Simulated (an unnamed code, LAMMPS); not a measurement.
# Glassy 85GeO2-15Li2O (mol %) (78 atoms): cost and accuracy of settings

One fixed geometry of glassy 85GeO2-15Li2O (mol %) (78 atoms) is solved on a ladder of settings. A setting counts as converged where the r.m.s. difference of forces stays under 1 % of the r.m.s. force.

Main program and level: unnamed code; Kohn-Sham DFT, PBE, PAW (set soft_2), plane waves.

### Step 1. The structure

The cell holds 78 atoms: 22 Ge, 8 Li and 48 O. Cell: a = 10.336 Å, b = 10.336 Å, c = 10.336 Å, α = 90.0°, β = 90.0°, γ = 90.0°. 78 atoms (22 Ge, 8 Li, 48 O) placed at random at 3.6 g/cm³, melted at 4000 K for 10 ps at fixed volume with the Morse and Coulomb pair potential with partial charges (Pedone, Malavasi, Menziani, Cormack and Segre, J. Phys. Chem. B 110, 11780 (2006)). Quenched from 4000 K to 300 K at 100 K/ps and fixed volume, held 10 ps at zero pressure.

What the set-up can't give: The quench rate of 100 K/ps is many orders above laboratory rates, so the cell is likely richer in defects and strain than a real sample. The network of bonds at the start is that of the classical potential that made the cell, and needn't be the one that DFT or experiment would give. The Brillouin zone is sampled at Γ only, in a cell whose shortest periodic width is 10 Å.

### Step 2. How the cell was made

A classical potential makes the cell.

This step: classical MD, Morse and Coulomb pair potential with partial charges (Pedone, Malavasi, Menziani, Cormack and Segre, J. Phys. Chem. B 110, 11780 (2006)) (LAMMPS 22 Jul 2025 - Update 4).

in.lmp reads:

```
# melt-quench of Ge22Li8O48
units metal
atom_style charge
boundary p p p
region box block 0 10.3772 0 10.3772 0 10.3772
create_box 3 box
mass 1 72.6300   # Ge
mass 2 6.9400   # Li
mass 3 15.9990   # O
create_atoms 1 random 22 619084 NULL overlap 1.5 maxtry 2000
create_atoms 2 random 8 619091 NULL overlap 1.5 maxtry 2000
create_atoms 3 random 48 619098 NULL overlap 1.5 maxtry 2000
pair_style hybrid/overlay pedone 5.5 coul/long 8.0
pair_coeff * * coul/long
pair_coeff 1 3 pedone 0.158118 2.294230 2.261313 5   # Ge-O
pair_coeff 2 3 pedone 0.001114 3.429506 2.681360 1   # Li-O
pair_coeff 3 3 pedone 0.042395 1.379316 3.618701 22   # O-O
set type 1 charge 2.4
set type 2 charge 0.6
set type 3 charge -1.2
kspace_style pppm 1.0e-4
neigh_modify delay 0 every 1 check yes
thermo_style custom step time temp pe press density
thermo_modify norm yes
timestep 0.002
thermo 100
min_style cg
minimize 1e-4 1e-4 200 2000
reset_timestep 0
velocity all create 4000 619085 mom yes dist gaussian
fix lim all nve/limit 0.05
fix lan all langevin 4000 4000 0.2 619086 zero yes
thermo 500
run 1000 post no
# [... 7 lines left out ...]
fix md all nvt temp 4000 300 0.2
run 18500 post no
unfix md
thermo 1666
fix md all npt temp 300 300 0.2 iso 0 0 2
run 5000 post no
unfix md
write_dump all custom glass.dump id type xs ys zs modify sort id
```

Started as:

```console
$ lmp -in in.lmp -log none -nocite
```

Numbers of over 12 decimals in the logs are rounded to 6 here.

The log of the run:

```text
LAMMPS (22 Jul 2025 - Update 4)
Created orthogonal box = (0 0 0) to (10.3772 10.3772 10.3772)
Created 22 atoms
Created 8 atoms
Created 48 atoms
PPPM initialization ...
  G vector (1/distance) = 0.38690341
  grid = 12 12 12
  estimated relative force accuracy = 4.6469425e-05
   Step          Time           Temp          PotEng         Press         Density
         0   0              0             -1.3377061      557977.8       3.5980139
        71   0.142          0             -14.515052     -27678.735      3.5980139
71 steps with 78 atoms
Minimization stats:
  Stopping criterion = energy tolerance
[... 17 lines left out ...]
[... 1 line left out ...]
5000 steps with 78 atoms
   Step          Time           Temp          PotEng         Press         Density
[... 12 lines left out ...]
18500 steps with 78 atoms
   Step          Time           Temp          PotEng         Press         Density
[... 1 line left out ...]
     24990   49.98          278.08695     -14.600556      1283.865       3.6103092
     26656   53.312         259.00026     -14.598353     -2666.6436      3.6173168
     28322   56.644         278.9327      -14.603671      14699.544      3.6226228
     29500   59             308.14414     -14.61046       16301.746      3.6414754
5000 steps with 78 atoms
```

### Step 3. Plane-wave single point

This run is the reference for what follows, at a cutoff of 420 eV.

input.yaml reads:

```yaml
crystal:
  lattice:
    - [10.33575, 0.0, 0.0]
    - [0.0, 10.33575, 0.0]
    - [0.0, 0.0, 10.33575]
  atoms:
    - { symbol: Ge, position: [0.70022, 0.31351, 0.93634] }
    - { symbol: Ge, position: [0.90353, 0.42634, 0.36374] }
    - { symbol: Ge, position: [0.94295, 0.6693, 0.15823] }
    - { symbol: Ge, position: [0.3554, 0.99261, 0.88662] }
    - { symbol: Ge, position: [0.85461, 0.07057, 0.4968] }
    - { symbol: Ge, position: [0.68267, 0.76603, 0.72791] }
    - { symbol: Ge, position: [0.17741, 0.45056, 0.85134] }
    - { symbol: Ge, position: [0.01561, 0.9914, 0.7551] }
    - { symbol: Ge, position: [0.77271, 0.9128, 0.23423] }
    - { symbol: Ge, position: [0.99751, 0.67694, 0.70973] }
    - { symbol: Ge, position: [0.99271, 0.21635, 0.99442] }
    - { symbol: Ge, position: [0.53904, 0.68907, 0.18036] }
    - { symbol: Ge, position: [0.22059, 0.6105, 0.4793] }
    - { symbol: Ge, position: [0.35733, 0.92626, 0.30531] }
    - { symbol: Ge, position: [0.25607, 0.20489, 0.69875] }
    - { symbol: Ge, position: [0.49072, 0.56445, 0.89541] }
    - { symbol: Ge, position: [0.76288, 0.36327, 0.62494] }
    - { symbol: Ge, position: [0.34416, 0.29619, 0.4263] }
    - { symbol: Ge, position: [0.424, 0.83712, 0.60552] }
    - { symbol: Ge, position: [0.09345, 0.1462, 0.295] }
    - { symbol: Ge, position: [0.60723, 0.37932, 0.24797] }
    - { symbol: Ge, position: [0.66916, 0.00458, 0.94671] }
    - { symbol: Li, position: [0.10058, 0.92039, 0.10441] }
    - { symbol: Li, position: [0.16053, 0.75599, 0.92244] }
    - { symbol: Li, position: [0.24818, 0.69241, 0.17325] }
    - { symbol: Li, position: [0.06512, 0.84115, 0.34142] }
    - { symbol: Li, position: [0.58198, 0.10154, 0.3859] }
    - { symbol: Li, position: [0.87619, 0.50035, 0.90572] }
    - { symbol: Li, position: [0.50874, 0.14378, 0.1117] }
    - { symbol: Li, position: [0.4747, 0.53811, 0.61262] }
    - { symbol: O, position: [0.55579, 0.66568, 0.77792] }
    - { symbol: O, position: [0.79172, 0.20733, 0.56664] }
    - { symbol: O, position: [0.06109, 0.56492, 0.81845] }
    - { symbol: O, position: [0.91151, 0.82537, 0.22857] }
    - { symbol: O, position: [0.33366, 0.14982, 0.83562] }
    - { symbol: O, position: [0.24053, 0.21179, 0.34064] }
    - { symbol: O, position: [0.54495, 0.53592, 0.24091] }
    - { symbol: O, position: [0.3968, 0.90393, 0.74826] }
    - { symbol: O, position: [0.74352, 0.99302, 0.09372] }
    - { symbol: O, position: [0.61917, 0.30274, 0.10573] }
    - { symbol: O, position: [0.00152, 0.3031, 0.33302] }
    - { symbol: O, position: [0.20207, 0.97905, 0.25767] }
    - { symbol: O, position: [0.08886, 0.63419, 0.58062] }
    - { symbol: O, position: [0.19494, 0.35579, 0.71406] }
    - { symbol: O, position: [0.66301, 0.78639, 0.21967] }
    - { symbol: O, position: [0.99522, 0.06563, 0.4039] }
    - { symbol: O, position: [0.70927, 0.88648, 0.8387] }
    - { symbol: O, position: [0.90116, 0.98249, 0.63408] }
    - { symbol: O, position: [0.35212, 0.68912, 0.57107] }
    - { symbol: O, position: [0.08721, 0.68713, 0.07749] }
    - { symbol: O, position: [0.48391, 0.02047, 0.26181] }
    - { symbol: O, position: [0.23268, 0.92216, 0.96581] }
    - { symbol: O, position: [0.93245, 0.56477, 0.28403] }
    - { symbol: O, position: [0.03417, 0.14481, 0.1382] }
    - { symbol: O, position: [0.58632, 0.43099, 0.90391] }
    - { symbol: O, position: [0.40945, 0.78399, 0.23741] }
    - { symbol: O, position: [0.59391, 0.82189, 0.59826] }
    - { symbol: O, position: [0.98805, 0.08571, 0.88443] }
    - { symbol: O, position: [0.75341, 0.00602, 0.37969] }
    - { symbol: O, position: [0.0545, 0.82824, 0.76393] }
    - { symbol: O, position: [0.49628, 0.00085, 0.97307] }
    - { symbol: O, position: [0.68798, 0.15621, 0.88725] }
    - { symbol: O, position: [0.33044, 0.51551, 0.86901] }
    - { symbol: O, position: [0.61247, 0.41517, 0.59164] }
    - { symbol: O, position: [0.14454, 0.08095, 0.68529] }
    - { symbol: O, position: [0.85906, 0.31092, 0.01218] }
    - { symbol: O, position: [0.49729, 0.66477, 0.01929] }
    - { symbol: O, position: [0.27856, 0.4556, 0.44965] }
    - { symbol: O, position: [0.74978, 0.37866, 0.31542] }
    - { symbol: O, position: [0.1138, 0.33174, 0.94572] }
    - { symbol: O, position: [0.48376, 0.3098, 0.34076] }
    - { symbol: O, position: [0.8774, 0.4427, 0.52887] }
    - { symbol: O, position: [0.79578, 0.37038, 0.79048] }
    - { symbol: O, position: [0.82732, 0.62381, 0.04886] }
    - { symbol: O, position: [0.1807, 0.69801, 0.3453] }
    - { symbol: O, position: [0.82955, 0.6959, 0.69662] }
    - { symbol: O, position: [0.37053, 0.91824, 0.46982] }
    - { symbol: O, position: [0.35638, 0.22094, 0.56832] }
kpoints:
  mp_grid: { grid: [1, 1, 1] }
hamiltonian:
  xc: pbe
scf:
  occupations: { method: fermi_dirac, width: 0.025 }
output:
  forces: true
  stress: true
  populations: true
  dos:
    method: { smearing: { sigma: 0.1 } }
    de: 0.1
    projected: { site_lists: { Ge: [Ge], Li: [Li], O: [O] } }
  eigenvalues: true
  write_density: true
  write_potential: true
  volumetric_format: npy
  elf: true
```

Started as:

```console
$ dft run input.yaml --threads 4 --pin off --max-ram 8192MiB --backend cpu --events-out ev --progress --plain --runs-dir out
```

The log of the run:

```text
Engine: dft, aarch64-unknown-linux-gnu
Pseudopotentials: kind: paw
Pseudopotential: Ge, paw, valence charge 14, recommended cutoff 420 eV (normal), Ge.paw
Pseudopotential: Li, paw, valence charge 3, recommended cutoff 420 eV (normal), Li.paw
Pseudopotential: O, paw, valence charge 6, recommended cutoff 420 eV (normal), O.paw
Functional definition: PBE
  parameter kappa = 0.804
  parameter beta = 0.066725
  exchange = pbe_x(kappa = kappa, mu = beta*pi^2/3)
  correlation = pbe_c(beta = beta)
Crystal: 78 atoms, lattice volume = 1104.145 Å³
Basis set: ecut = 420 eV, 21631 PW (Γ), exchange–correlation on 144×144×144 points (8 copies of the dense FFT grid, shifted against one another)
Bands: 388, of which v1, the nominal top of the filled ones, is band 310 counted from 1 (309 counted from 0)
Symmetry: 1 space group operations
Space group: P1 (ITA 1), of the structure as read, at distance tolerance 1.0e-4 Å
k-points: 1
Non-local potential: Ge, projectors of the file, l = 0: 2, l = 1: 2, l = 2: 3, l = 3: 1
Non-local potential: Li, projectors of the file, l = 0: 3, l = 1: 2, l = 2: 1
Non-local potential: O, projectors of the file, l = 0: 2, l = 1: 2, l = 2: 1
PAW form: soft (Blöchl's): semilocal exchange-correlation on the pseudo side does not see the compensation charge
PAW one-centre angular grid: Ge, 590 points (default); XC on 64 Gauss nodes
PAW one-centre angular grid: Li, 110 points (default); XC on 64 Gauss nodes
PAW one-centre angular grid: O, 110 points (default); XC on 64 Gauss nodes
Initial density: superposition of atomic densities (neutral atoms: chi_scale 0, normalization atom), corrected by the library's trained network
Initial wavefunctions: pseudopotential atomic-orbital guess
Functional: x = pbe(κ = 0.804, μ = 0.219515), c = pbe(β = 0.066725)
SCF iter   1: F=—  HF=-123360.847241 eV  |F-HF|=—  |Δ(HF+E_count)|=         —  Δρ=3.10e-3  dr2=1.56e-1  ethr=1.77e-3  ⟨swp⟩=6.0  Hψ=1524  notcnv=0  defer=48
preconditioner: auto → Resta (q_TF=auto, 2.478 Å⁻¹)  ε∞=2.7  [insulator: Δε(μ)=1.141 eV  Ē_g=20.903 eV  σ=0.025 eV  W_gap=1.00  n_scr=256 (ndim 8)  ℏωp=27.5 eV  f_vac=0.232  D(μ)=0.00/eV (n_scr^D=0)  ε∞_Penn≈2.7]
SCF iter   2: F=—  HF=-123360.822007 eV  |F-HF|=—  |Δ(HF+E_count)|=   2.52e-2  Δρ=1.78e-3  dr2=3.46e-2  ethr=2.52e-5  ⟨swp⟩=2.0  Hψ=599  notcnv=0  defer=73
SCF iter   3: F=—  HF=-123360.817986 eV  |F-HF|=—  |Δ(HF+E_count)|=   4.02e-3  Δρ=7.48e-4  dr2=1.11e-2  ethr=5.59e-6  ⟨swp⟩=2.0  Hψ=470  notcnv=0  defer=73
SCF iter   4: F=—  HF=-123360.816382 eV  |F-HF|=—  |Δ(HF+E_count)|=   1.60e-3  Δρ=3.35e-4  dr2=1.30e-3  ethr=1.79e-6  ⟨swp⟩=2.0  Hψ=512  notcnv=0  defer=73
SCF iter   5: F=—  HF=-123360.816326 eV  |F-HF|=—  |Δ(HF+E_count)|=   5.58e-5  Δρ=1.63e-4  dr2=2.91e-4  ethr=2.10e-7  ⟨swp⟩=2.0  Hψ=512  notcnv=0  defer=73
SCF iter   6: F=—  HF=-123360.816373 eV  |F-HF|=—  |Δ(HF+E_count)|=   4.77e-5  Δρ=4.86e-5  dr2=2.60e-5  ethr=4.69e-8  ⟨swp⟩=2.0  Hψ=470  notcnv=0  defer=73
SCF iter   7: F=—  HF=-123360.817451 eV  |F-HF|=—  |Δ(HF+E_count)|=   1.08e-3  Δρ=2.30e-5  dr2=5.25e-6  ethr=4.20e-9  ⟨swp⟩=2.0  Hψ=624  notcnv=0  defer=73
SCF iter   8: F=—  HF=-123360.817454 eV  |F-HF|=—  |Δ(HF+E_count)|=   3.00e-6  Δρ=8.70e-6  dr2=8.39e-7  ethr=8.47e-10  ⟨swp⟩=2.0  Hψ=470  notcnv=0  defer=73
SCF iter   9: F=—  HF=-123360.817455 eV  |F-HF|=—  |Δ(HF+E_count)|=   3.11e-7  Δρ=3.27e-6  dr2=1.21e-7  ethr=1.35e-10  ⟨swp⟩=2.0  Hψ=606  notcnv=0  defer=73
SCF iter  10: F=-123360.817455 eV  HF=-123360.817455 eV  |F-HF|=8.44e-9  |Δ(HF+E_count)|=   9.57e-8  Δρ=1.47e-6  dr2=2.62e-8  ethr=1.61e-11  ⟨swp⟩=15.0  Hψ=2721  notcnv=0
SCF 1 converged in 10 iterations: F = -123360.817455 eV  dr2 = 2.62e-8
  greatest PAW one-centre occupation: 1.000 electrons in one spin orbital (limit 2), on the Li atom at site 24 (counted from 0), in its partial waves of l = 0
WARN: The input density's exchange-correlation potential varies sharply where the density is thin. Do not read a vacuum level from v_tot or v_xc, or from such a field of the output density. On a cell that repeats whose density bears no net charge and no dipole along the vacuum's axis use v_es (v_loc + v_h of the components); [...]
SCF converged after 10 iterations
Free energy (F): -123360.817455 eV
Harris-Foulkes:  -123360.817455 eV  (|F-HF|=8.44e-9)
Internal energy: -123360.817455 eV  (E = F + TS)
E sigma→0 (E₀):  -123360.817455 eV
Entropy (-TS):   -0.000000 eV (-0.000 meV/atom)
Fermi energy:    5.123883 eV
--- Per-component energies (eV) ---
  E_band       = -6391.607561
  E_kinetic    = 11102.725393
  E_local      = -91980.469679  (includes V_loc(G=0)·N_el)
  E_nonlocal   = 11447.054787
  E_hartree    = 39020.259404
  E_xc         = -5259.543684
  E_vxc        = -6018.059502  (∫ρ·V_xc dr)
  E_paw        = -52377.661660  (= ΣΔE_a)
  E_vpaw       = -8983.507840  (= ΣTr[D̂ρ^β])
  E_aug_tail   = 0.128270  (compensation charges beyond the density's cutoff)
  E_ewald      = -35313.310287
  E_smearing   = -0.000000  (= −TS)
  E_closure    = -0.000000  (closes the sum)
  Σ components = -123360.817455   (vs F -123360.817455, Δ=0.00e0)
--- Forces (eV/Å), atoms counted from 1 ---
  atom   1  Ge     1.11990794     0.85396378     0.71147135
  atom   2  Ge    -0.96166348    -0.51689095     0.72160195
  atom   3  Ge    -1.23568365    -1.37745304    -3.00480902
  atom   4  Ge    -0.68651172    -0.67060325    -0.71360698
  atom   5  Ge     1.67618055     1.52423047     1.15909123
  atom   6  Ge    -0.72887283    -0.05129879     0.47348484
  atom   7  Ge     0.33611810    -1.20792677    -0.84540155
  atom   8  Ge     1.62301023     1.09463103    -2.08379542
  atom   9  Ge    -2.24296841    -0.97107999     0.85653430
  atom  10  Ge    -0.44448611     0.69771098    -0.90416843
  atom  11  Ge     0.87871649     0.87216026    -0.89220355
  atom  12  Ge    -0.34112465     0.44102623     0.15253026
  atom  13  Ge     0.93942726     1.20306674    -0.82237656
  atom  14  Ge     0.15480505     1.61341819    -0.69932902
[...]
atom  77  O     -0.28948214     1.01184564     1.98894226
  atom  78  O      1.76256793    -1.54552670     1.42654315
  max |Σ_I F_I| component: 1.33e-5 eV/Å
--- Stress (GPa, compression-positive) ---
        6.703049       0.831168       0.914319
        0.831168       7.424982      -0.462875
        0.914319      -0.462874      10.225485
  P = ⅓ Tr σ = 8.1178 GPa (81.178 kbar)
--- Band table (eV) ---
  k-point 0: bands = ["-40.2292", "-40.1465", "-39.9805", "-39.9367", [... 372 levels ...], "13.3335", "13.4046", "13.4294", "13.5529", "13.5813", "13.6482", "13.6818", "13.7378", "13.7479", "13.8249", "13.8779", "13.9180"]
--- Löwdin populations: 78 sites ---
  site symbol       q [e]
     0     Ge     12.4136
     1     Ge     12.3642
     2     Ge     12.4959
[...]
77      O      6.7487
  spilling = 0.005490 (of n_electrons = 620.000000)
```

It took 38 s on 4 threads of Arm Neoverse N1, shared host; peak memory 1.5 GiB; 2.1 min of CPU time.

The column dr2 measures how far the density is from self-consistency, as an energy; F and HF (Harris–Foulkes) agree once it is small.

The program notes that the exchange-correlation potential is rough where the density is thin.

Read from the output:

```yaml
free_energy: -123360.8175 eV
free_energy_per_atom: -1581.5489 eV/atom
scf_cycles: 10
pressure: 8.118 GPa
r_m_s_force_component: 1.149 eV/Å
longest_force: 3.837 eV/Å
fermi_energy: 5.124 eV
spacing_of_highest_filled_and_lowest_empty_level: 0.8367 eV
spilling_of_the_projection: 0.00549
```

The r.m.s. force component of 1.1 eV/Å and the pressure of 8.1 GPa set the scale for the differences below.

### Step 4. Functional r2SCAN (500 eV)

The meta-GGA r2SCAN uses the kinetic energy density as well as the density and its gradient. Besides, the cutoff goes from 420 to 500 eV.

This step: Kohn-Sham DFT, r2SCAN, PAW (set soft_2), plane waves (unnamed code).

input.yaml, the sections that differ from step 3:

```yaml
hamiltonian:
  xc: r2scan
output:
  forces: true
  stress: true
  populations: true
  dos:
    method: { smearing: { sigma: 0.15 } }
    de: 0.1
    projected: { site_lists: { Ge: [Ge], Li: [Li], O: [O] } }
  eigenvalues: true
# crystal, kpoints, scf: as in step 3
```

The log of the run:

```text
[...]
Crystal: 78 atoms, lattice volume = 1104.145 Å³
Basis set: ecut = 500 eV, 28113 PW (Γ), exchange–correlation on 320×320×320 points (64 copies of the dense FFT grid, shifted against one another)
Bands: 388, of which v1, the nominal top of the filled ones, is band 310 counted from 1 (309 counted from 0)
Symmetry: 1 space group operations
[...]
k-points: 1
[...]
SCF iter   1: F=—  HF=-123600.581719 eV  |F-HF|=—  |Δ(HF+E_count)|=         —  Δρ=9.41e-3  dr2=7.48e-1  dr2_τ=4.20e0  ethr=1.77e-3  ⟨swp⟩=6.0  Hψ=1529  notcnv=0  defer=47
[...]
SCF iter   9: F=—  HF=-123601.628014 eV  |F-HF|=—  |Δ(HF+E_count)|=   1.32e-6  Δρ=5.59e-6  dr2=3.11e-7  dr2_τ=3.70e-8  ethr=1.72e-10  ⟨swp⟩=2.0  Hψ=521  notcnv=0  defer=73
SCF iter  10: F=-123601.628014 eV  HF=-123601.628014 eV  |F-HF|=5.39e-8  |Δ(HF+E_count)|=   1.61e-7  Δρ=1.34e-6  dr2=2.58e-8  dr2_τ=2.05e-9  ethr=1.61e-11  ⟨swp⟩=12.0  Hψ=1898  notcnv=0
SCF 1 converged in 10 iterations: F = -123601.628014 eV  dr2 = 2.58e-8
[...]
SCF converged after 10 iterations
Free energy (F): -123601.628014 eV
[...]
Internal energy: -123601.628014 eV  (E = F + TS)
E sigma→0 (E₀):  -123601.628014 eV
Fermi energy:    5.014220 eV
[...]
Σ components = -123601.628014   (vs F -123601.628014, Δ=0.00e0)
--- Forces (eV/Å), atoms counted from 1 ---
  atom   1  Ge     1.23851816     0.82144438     0.68362020
  atom   2  Ge    -1.09873569    -0.60867290     0.72585234
  atom   3  Ge    -1.28048534    -1.42900481    -3.08411811
  atom   4  Ge    -0.61913410    -0.68007621    -0.68497952
[...]
atom  78  O      1.36137103    -1.33208899     1.35861723
  max |Σ_I F_I| component: 6.45e-5 eV/Å
--- Stress (GPa, compression-positive) ---
        1.101242       0.988122       0.926539
        0.988123       1.875967      -0.626775
        0.926547      -0.626763       4.855465
  P = ⅓ Tr σ = 2.6109 GPa (26.109 kbar)
--- Band table (eV) ---
[...]
--- Löwdin populations: 78 sites ---
  site symbol       q [e]
     0     Ge     12.3318
     1     Ge     12.2919
     2     Ge     12.4230
[...]
77      O      6.7827
  spilling = 0.005588 (of n_electrons = 620.000000)
```

Run time: 2.1 min. Hardware: 4 threads; peak memory 3.2 GiB.

Forces differ from the reference by 165 meV/Å r.m.s., 14 % of their size; the pressure by -5.5 GPa and the gap by +0.54 eV. It took 2.1 min and 10 cycles; the reference's time can't be set against it, since the two runs asked for unlike analyses.

(Part 1 of 3 ends here.)

[Logs are printed without paths, hosts, clocks, repeated set-up lines and the standing remarks that a program may print on its own settings, such as how far it seeks lower states.]

[Hosts, paths, dates, database ids (printed as entryN), source tags and the programs' standing remarks are cut or masked in the printed files.]
